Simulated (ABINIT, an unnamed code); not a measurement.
# Zr (Zirconium): heat capacity C_V against temperature, fitted and tested on a withheld row

System: Zr (Zirconium), 2 Zr in the cell, space group P6_3/mmc. Cell as run: a = 3.232, b = 3.232, c = 5.179 Å, angles 90.0, 90.0, 120.0°, 2 atoms.

Method: DFT PBE, scalar-relativistic, plane waves, PseudoDojo norm-conserving pseudopotentials (ABINIT 10.8.3). Settings shared by all rows: cutoff 29 Ha, 12×12×6 k-mesh, nonlocal form Legendre, Gaussian occupations, smearing width 0.01 Ha, 3×3×2 q-mesh, DOS mesh 16×16×9. The base run prints -0.46 GPa, mostly the error of a finite basis; the relaxation, with a smoothed and higher cutoff, had brought the cell to rest. These are harmonic frequencies at zero temperature: anharmonic shifts and linewidths and thermal expansion are left out. Electron-phonon sums were run after this but are left out, since no second program bore their λ out within 30 %; a λ that a log prints is not taken as a result. The cutoff lies under the value recommended for these files.

Harmonic thermodynamic functions per atom, summed over the density of states scaled to three modes an atom; melting is ignored.

Results; the value marked ? is withheld:

| temperature (K) | heat capacity C_V (J/mol-atom/K) |
| --- | --- |
| 0 | 0.00 |
| 50 | 10.54 |
| 100 | 19.23 |
| 200 | 23.28 |
| 300 | 24.18 |
| 400 | ? |
| 500 | 24.66 |
| 600 | 24.75 |
| 700 | 24.80 |
| 800 | 24.83 |
| 900 | 24.86 |
| 1000 | 24.87 |

Fit the rows given and predict the heat capacity C_V at temperature = 400 K.

**Law.** At high temperature the harmonic heat capacity approaches 3R as C_V = 3R (1 − Θ²/20T² + b/T⁴), a parabola in 1/T², with Θ the second-moment Debye temperature. Only rows above 0.85 × 3R are used. In symbols, C_V = c0 + c1 w + c2 w², w = 10⁴/T², with heat capacity C_V in J/mol-atom/K.

**Fit.** Least squares on 8 rows gives c0 = 24.9423, c1 = -7.0432 and c2 = 1.577.

```
temperature (K)         w  computed     fit  computed − fit
            200      0.25     23.28  23.280           0.000
            300   0.11111     24.18  24.179           0.001
            500      0.04     24.66  24.663          -0.003
            600  0.027778     24.75  24.748           0.002
            700  0.020408     24.80  24.799           0.001
            800  0.015625     24.83  24.833          -0.003
            900  0.012346     24.86  24.856           0.004
           1000      0.01     24.87  24.872          -0.002
```

The intercept, 24.94, stands against 3R = 24.94 J/(mol K). From the linear term, Θ = √(−20 × 10⁴ c1 / c0) = 238 K.

**Prediction.** At temperature = 400 K, w = 0.0625, so the law predicts 24.508 J/mol-atom/K. The computed value is 24.51 J/mol-atom/K, within one unit of its last digit of the prediction. The row lies between fitted rows, so this is an interpolation. The miss is of the size of the rounding of the printed values.

Measured cost of this study's runs, whether or not they are used above (ABINIT, PBE, Zr, 2 atoms, k-mesh 12×12×6, cutoff 29 Ha), on shared hosts:

| run | q-mesh | hardware | wall time |
| --- | --- | --- | --- |
| single point | – | 16 MPI ranks of Arm Neoverse V1 | 9.9 s |
| phonons by linear response | 3×3×2 | 16 MPI ranks of Arm Neoverse V1 | 15 min |
| phonon density of states | 3×3×2 | 1 thread of Arm Neoverse V1 | 0.59 s |

Each time is that of one step. Some steps read the files of earlier runs, which need not all be listed here.

[Host names and launcher messages were left out of these logs when they were recorded.]

[Logs are printed without paths, hosts, clocks, repeated set-up lines and the standing remarks that a program may print on its own settings, such as how far it seeks lower states.]

[Hosts, paths, dates, database ids (printed as entryN), source tags and the programs' standing remarks are cut or masked in the printed files.]
